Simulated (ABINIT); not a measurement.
## Diamond (Fd-3m, 2 atoms a cell): G0W0 in ABINIT against the exchange cutoff

Aim: move the exchange cutoff of a G0W0 run on Diamond (Fd-3m, 2 atoms a cell) over a wide range.

Calculated with ABINIT 10.8.3; PBE and many-body steps on it, plane waves.

### Step 1. The structure

Symmetry: Fd-3m, No. 227, cubic system. The conventional cell has a = 3.567 Å, b = 3.567 Å, c = 3.567 Å, α = 90.00°, β = 90.00°, γ = 90.00°. Nearest to C lie 4 C at 1.54 Å.

Coordinates:

```cif
data_structure
_symmetry_space_group_name_H-M 'P 1'
_symmetry_Int_Tables_number 1
_cell_length_a 2.5221
_cell_length_b 2.5221
_cell_length_c 2.5221
_cell_angle_alpha 60.000
_cell_angle_beta 60.000
_cell_angle_gamma 60.000
_cell_volume 11.34
loop_
_atom_site_label
_atom_site_type_symbol
_atom_site_fract_x
_atom_site_fract_y
_atom_site_fract_z
_atom_site_occupancy
C1 C 0.00000 0.00000 0.00000 1
C2 C 0.25000 0.25000 0.25000 1
```

The cell and positions come from the Crystallography Open Database and are kept as given unless a step says otherwise.

### Step 2. Screening, 8×8×8 mesh, 56 bands, screening to 261.2 eV

This step: ABINIT 10.8.3; RPA screening on PBE, plane waves, norm-conserving pseudopotentials.

The RPA dielectric matrix is built and inverted for each q.

File run.abi:

```
acell 3*1.0 Angstrom
rprim 
  -0.000000000000 1.783370000000 1.783370000000
  1.783370000000 -0.000000000000 1.783370000000
  1.783370000000 1.783370000000 0.000000000000
ntypat 1
znucl 6
natom 2
typat 1 1
xred 
  -0.000000000000 0.000000000000 0.000000000000
  0.250000000000 0.250000000000 0.250000000000
pp_dirpath "pseudos"
pseudos "C.upf"
ecut 37
ngkpt 8 8 8
nshiftk 1
shiftk 0 0 0
kptopt 1
chksymbreak 0
istwfk *1
occopt 1
irdwfk 1
optdriver 3
nband 56
ecuteps 9.6
inclvkb 2
awtr 1
symchi 1
indata_prefix "in"
outdata_prefix "out"
tmpdata_prefix "tmp"
```

Command:

```
OMP_NUM_THREADS=1 mpirun -n 8 abinit run.abi > log
```

What it wrote:

```text
.Version 10.8.3 of ABINIT. v10.8.2 released Aug 2026.

 Symmetries : space group Fd -3 m (#227); Bravais cF (face-center cubic)
[... echo of the input left out ...]
== DATASET  1 ==================================================================
-   mpi_nproc: 8, omp_nthreads: 1 (-1 if OMP is not activated)

--- !DatasetInfo
iteration_state: {dtset: 1, }
dimensions: {natom: 2, nkpt: 29, mband: 56, nsppol: 1, nspinor: 1, nspden: 1, mpw: 869, }
cutoff_energies: {ecut:  37.0, pawecutdg:  -1.0, }
electrons: {nelect:   8.00000000E+00, charge:   0.00000000E+00, occopt:   1.00000000E+00, tsmear:   1.00000000E-02, }

 SCREENING: Calculation of the susceptibility and dielectric matrices

 Based on a program developped by R.W. Godby, V. Olevano, G. Onida, and L. Reining.
 Incorporated in ABINIT by V. Olevano, G.-M. Rignanese, and M. Torrent.
.Using double precision arithmetic ; gwpc =  8

[... cell and pseudopotentials left out ...]
--------------------------------------------------------------------------------

 ==== K-mesh for the wavefunctions ====
 Number of points in the irreducible wedge :    29
[... list of points left out ...]
 Together with 48 symmetry operations and time-reversal symmetry
 yields   512 points in the full Brillouin Zone.

 ==== Q-mesh for the screening function ====
 Number of points in the irreducible wedge :    29
[... list of points left out ...]
 Together with 48 symmetry operations and time-reversal symmetry
 yields   512 points in the full Brillouin Zone.

 setmesh: FFT mesh size selected  =    20x   20x   20
          total number of points  =         8000

 vcoul_init : cutoff-mode = AUXILIARY_FUNCTION
 q-points for optical limit:   1
     1)      0.000010    0.000020    0.000030

- screening: taking advantage of time-reversal symmetry
- Maximum band index for partially occupied states nbvw = 4
- Remaining bands to be divided among processors   nbcw = 52
- Number of bands treated by each node ~6

 Number of electrons calculated from density =    8.0000; Expected =    8.0000
 average of density, n =  0.104505
 r_s =    1.3170
 omega_plasma =   31.1835 [eV]

 calculating chi0 at frequencies [eV] :
  1    0.000000E+00    0.000000E+00
  2    0.000000E+00    3.118352E+01

--------------------------------------------------------------------------------
  q-point number  1        q = ( 0.000000, 0.000000, 0.000000) [r.l.u.]
--------------------------------------------------------------------------------
[... chi0 elements left out ...]
 For q-point:  0.000010 0.000020 0.000030
  dielectric constant =   5.5095
  dielectric constant without local fields =   5.9484

  Average fulfillment of the sum rule on Im[epsilon] for q-point    1 :     85.44  [%]
[... wings left out ...]
  q-point number  2        q = ( 0.125000, 0.000000, 0.000000) [r.l.u.]
--------------------------------------------------------------------------------
[... chi0 elements left out ...]
  Average fulfillment of the sum rule on Im[epsilon] for q-point    2 :     97.24  [%]

 [... 27 further q-points ...]
```

The job ended after 22 s (8 MPI ranks of Arm Neoverse V1, shared host; peak memory 1 GiB; 2.9 min of CPU time).

This step gave:

```yaml
eps_infinity_with_local_fields_on_this_mesh_along_the_program_s_q_direction: 5.510
the_same_without_local_fields: 5.948
plasma_frequency: 31.18 eV
plane_waves_in_the_screening_matrix: 113
```

Local fields lower ε∞ by 7 %.

### Step 3. 3.7 Ha

This step: G0W0 on PBE, plane waves, norm-conserving pseudopotentials.

run.abi, as its differences from that of step 2:

```diff
@@ -23,8 +23,17 @@
 irdwfk 1
-optdriver 3
+optdriver 4
 nband 56
+gwcalctyp 0
+ecutsigx 3.7
+symsigma 1
+nkptgw 2
+kptgw 
+  0.0000000000 0.0000000000 0.0000000000
+  0.3750000000 0.3750000000 0.0000000000
+bdgw 
+  2 7
+  3 6
 ecuteps 9.6
-inclvkb 2
-awtr 1
-symchi 1
+irdscr 1
+ppmodel 1
 indata_prefix "in"
```

What it wrote:

```text
.Version 10.8.3 of ABINIT. v10.8.2 released Aug 2026.

 Symmetries : space group Fd -3 m (#227); Bravais cF (face-center cubic)
[... echo of the input left out ...]
== DATASET  1 ==================================================================
-   mpi_nproc: 8, omp_nthreads: 1 (-1 if OMP is not activated)

--- !DatasetInfo
iteration_state: {dtset: 1, }
dimensions: {natom: 2, nkpt: 29, mband: 56, nsppol: 1, nspinor: 1, nspden: 1, mpw: 869, }
cutoff_energies: {ecut:  37.0, pawecutdg:  -1.0, }
electrons: {nelect:   8.00000000E+00, charge:   0.00000000E+00, occopt:   1.00000000E+00, tsmear:   1.00000000E-02, }

 SIGMA: Calculation of the GW corrections

 Based on a program developped by R.W. Godby, V. Olevano, G. Onida, and L. Reining.
 Incorporated in ABINIT by V. Olevano, G.-M. Rignanese, and M. Torrent.
.Using double precision arithmetic ; gwpc =  8

[... cell and pseudopotentials left out ...]
--------------------------------------------------------------------------------

 ==== K-mesh for the wavefunctions ====
 Number of points in the irreducible wedge :    29
[... list of points left out ...]
 Together with 48 symmetry operations and time-reversal symmetry
 yields   512 points in the full Brillouin Zone.

 ==== Q-mesh for screening function ====
 Number of points in the irreducible wedge :    29
[... list of points left out ...]
 Together with 48 symmetry operations and time-reversal symmetry
 yields   512 points in the full Brillouin Zone.

 vcoul_init : cutoff-mode = AUXILIARY_FUNCTION
 q-points for optical limit:   1
     1)      0.000010    0.000020    0.000030
 setmesh: FFT mesh size selected  =    20x   20x   20
          total number of points  =         8000

 Number of electrons calculated from density =    8.0000; Expected =    8.0000
 average of density, n =  0.104505
 r_s =    1.3170
 omega_plasma =   31.1835 [eV]

 === KS Band Gaps ===
  >>>> For spin  1
   Minimum direct gap =   5.6255 [eV], located at k-point      :   0.0000  0.0000  0.0000
   Fundamental gap    =   4.1901 [eV], Top of valence bands at :   0.0000  0.0000  0.0000
                                       Bottom of conduction at :   0.3750  0.3750  0.0000
 SIGMA fundamental parameters:
 PLASMON POLE MODEL  1
 number of plane-waves for SigmaX                   27
 number of plane-waves for SigmaC and W             27
 number of plane-waves for wavefunctions           869
 number of bands                                    56
 number of independent spin polarizations            1
 number of spinorial components                      1
 number of k-points in IBZ                          29
 number of q-points in IBZ                          29
 number of symmetry operations                      48
 number of k-points in BZ                          512
 number of q-points in BZ                          512
 number of frequencies for dSigma/dE                 9
 frequency step for dSigma/dE [eV]                0.25
 number of omega for Sigma on real axis              0
 max omega for Sigma on real axis  [eV]           0.00
 zcut for avoiding poles [eV]                     0.10

 EPSILON^-1 parameters (SCR file):
 dimension of the eps^-1 matrix on file            113
 dimension of the eps^-1 matrix used                27
 number of plane-waves for wavefunctions           869
 number of bands                                    56
 number of q-points in IBZ                          29
 number of frequencies                               2
 number of real frequencies                          1
 number of imag frequencies                          1

 matrix elements of self-energy operator (all in [eV])

 Perturbative Calculation

--- !SelfEnergy_ee
iteration_state: {dtset: 1, }
kpoint     : [   0.000,    0.000,    0.000, ]
spin       : 1
KS_gap     :    5.626
QP_gap     :    7.153
Delta_QP_KS:    1.528
data: !SigmaeeData |
     Band     E0 <VxcDFT>   SigX SigC(E0)      Z dSigC/dE  Sig(E)    E-E0       E
        2  10.293 -16.962 -18.262   1.969   0.837  -0.195 -16.403   0.560  10.853
        3  10.293 -16.962 -18.262   1.969   0.837  -0.195 -16.403   0.560  10.853
        4  10.293 -16.962 -18.262   1.969   0.837  -0.195 -16.403   0.560  10.853
        5  15.918 -15.643  -8.578  -4.574   0.838  -0.193 -13.555   2.088  18.006
        6  15.918 -15.643  -8.578  -4.574   0.838  -0.193 -13.555   2.088  18.006
        7  15.918 -15.643  -8.578  -4.574   0.838  -0.193 -13.555   2.088  18.006

--- !SelfEnergy_ee
iteration_state: {dtset: 1, }
kpoint     : [   0.375,    0.375,    0.000, ]
spin       : 1
KS_gap     :    9.944
QP_gap     :   11.421
Delta_QP_KS:    1.477
data: !SigmaeeData |
     Band     E0 <VxcDFT>   SigX SigC(E0)      Z dSigC/dE  Sig(E)    E-E0       E
        3   4.539 -15.969 -19.799   3.544   0.820  -0.219 -16.203  -0.235   4.304
        4   4.539 -15.969 -19.799   3.544   0.820  -0.219 -16.203  -0.235   4.304
        5  14.483 -14.094  -8.079  -4.547   0.846  -0.182 -12.852   1.242  15.725
        6  17.096 -13.238  -6.801  -5.112   0.847  -0.181 -12.116   1.122  18.219

== END DATASET(S) ==============================================================
================================================================================

 -outvars: echo values of variables after computation  --------
           etotal      0.0000000000E+00
            nband          56
             nkpt          29
          spgroup         227
 [... the other variables as echoed above ...]

 Calculation completed.
```

Run time: 2.1 s. Hardware: 8 MPI ranks; peak memory 0.13 GiB.

This step gave:

```yaml
g0w0_gap_on_the_points_computed: 4.872 eV
starting_gap_on_the_mesh: 4.190 eV
k_of_the_valence_top: 0, 0, 0
k_of_the_conduction_bottom: 0.375, 0.375, 0
z_at_the_valence_top: 0.837
z_at_the_conduction_bottom: 0.846
least_direct_g0w0_gap_on_the_computed_points: 7.153 eV
```

### Step 4. 7.4 Ha

run.abi, as its differences from that of step 3:

```diff
@@ -26,3 +26,3 @@
 gwcalctyp 0
-ecutsigx 3.7
+ecutsigx 7.4
 symsigma 1
```

What it wrote:

```text
.Version 10.8.3 of ABINIT. v10.8.2 released Aug 2026.

 Symmetries : space group Fd -3 m (#227); Bravais cF (face-center cubic)
[... echo of the input left out ...]
== DATASET  1 ==================================================================
-   mpi_nproc: 8, omp_nthreads: 1 (-1 if OMP is not activated)

--- !DatasetInfo
iteration_state: {dtset: 1, }
dimensions: {natom: 2, nkpt: 29, mband: 56, nsppol: 1, nspinor: 1, nspden: 1, mpw: 869, }
cutoff_energies: {ecut:  37.0, pawecutdg:  -1.0, }
electrons: {nelect:   8.00000000E+00, charge:   0.00000000E+00, occopt:   1.00000000E+00, tsmear:   1.00000000E-02, }

 SIGMA: Calculation of the GW corrections

 Based on a program developped by R.W. Godby, V. Olevano, G. Onida, and L. Reining.
 Incorporated in ABINIT by V. Olevano, G.-M. Rignanese, and M. Torrent.
.Using double precision arithmetic ; gwpc =  8

[... cell and pseudopotentials left out ...]
--------------------------------------------------------------------------------

 ==== K-mesh for the wavefunctions ====
 Number of points in the irreducible wedge :    29
[... list of points left out ...]
 Together with 48 symmetry operations and time-reversal symmetry
 yields   512 points in the full Brillouin Zone.

 ==== Q-mesh for screening function ====
 Number of points in the irreducible wedge :    29
[... list of points left out ...]
 Together with 48 symmetry operations and time-reversal symmetry
 yields   512 points in the full Brillouin Zone.

 vcoul_init : cutoff-mode = AUXILIARY_FUNCTION
 q-points for optical limit:   1
     1)      0.000010    0.000020    0.000030
 setmesh: FFT mesh size selected  =    20x   20x   20
          total number of points  =         8000

 Number of electrons calculated from density =    8.0000; Expected =    8.0000
[...]
number of omega for Sigma on real axis              0
 max omega for Sigma on real axis  [eV]           0.00
 zcut for avoiding poles [eV]                     0.10

 EPSILON^-1 parameters (SCR file):
 dimension of the eps^-1 matrix on file            113
 dimension of the eps^-1 matrix used                65
 number of plane-waves for wavefunctions           869
 number of bands                                    56
 number of q-points in IBZ                          29
 number of frequencies                               2
 number of real frequencies                          1
 number of imag frequencies                          1

 matrix elements of self-energy operator (all in [eV])

 Perturbative Calculation

--- !SelfEnergy_ee
iteration_state: {dtset: 1, }
kpoint     : [   0.000,    0.000,    0.000, ]
spin       : 1
KS_gap     :    5.626
QP_gap     :    7.386
Delta_QP_KS:    1.760
data: !SigmaeeData |
     Band     E0 <VxcDFT>   SigX SigC(E0)      Z dSigC/dE  Sig(E)    E-E0       E
        2  10.293 -16.962 -19.098   1.611   0.832  -0.202 -17.399  -0.437   9.856
        3  10.293 -16.962 -19.098   1.611   0.832  -0.202 -17.399  -0.437   9.856
        4  10.293 -16.962 -19.098   1.611   0.832  -0.202 -17.399  -0.437   9.856
[...]
--- !SelfEnergy_ee
iteration_state: {dtset: 1, }
kpoint     : [   0.375,    0.375,    0.000, ]
spin       : 1
KS_gap     :    9.944
QP_gap     :   11.539
Delta_QP_KS:    1.595
data: !SigmaeeData |
     Band     E0 <VxcDFT>   SigX SigC(E0)      Z dSigC/dE  Sig(E)    E-E0       E
[...]
5  14.483 -14.094  -8.580  -4.663   0.842  -0.187 -13.377   0.717  15.200
        6  17.096 -13.238  -7.249  -5.201   0.843  -0.186 -12.574   0.664  17.760

== END DATASET(S) ==============================================================
================================================================================

 -outvars: echo values of variables after computation  --------
           etotal      0.0000000000E+00
            nband          56
             nkpt          29
          spgroup         227
 [... the other variables as echoed above ...]

 Calculation completed.
```

Wall time 2.7 s (8 MPI ranks); peak memory 0.13 GiB; 21 s of CPU time.

Numbers from this step:

* G0W0 gap on the points computed: 5.344 eV
* starting gap on the mesh: 4.190 eV
* k of the valence top: 0, 0, 0
* k of the conduction bottom: 0.375, 0.375, 0
* Z at the valence top: 0.832
* Z at the conduction bottom: 0.842
* least direct G0W0 gap on the computed points: 7.386 eV

[end of part 1 of 2]

[Paths, hosts, dates, memory and timing lines, banners, echoed tables and standing remarks are left out of the program output.]

[Logs are printed without paths, hosts, clocks, repeated set-up lines and the standing remarks that a program may print on its own settings, such as how far it seeks lower states.]

[Runs of the session that timed out or met a known fault of the program may be left out.]

[Hosts, paths, dates, database ids (printed as entryN), source tags and the programs' standing remarks are cut or masked in the printed files.]

[G0W0 gaps are taken among the corrected bands and points alone; a level outside them can change the order at an edge.]

[Where the unnamed code stands beside ABINIT at settings called matched, ABINIT's density can come from a denser mesh and the files from another edition; pairs whose starting gaps differed by over 0.03 eV were left out, so agreement reads better than it is.]
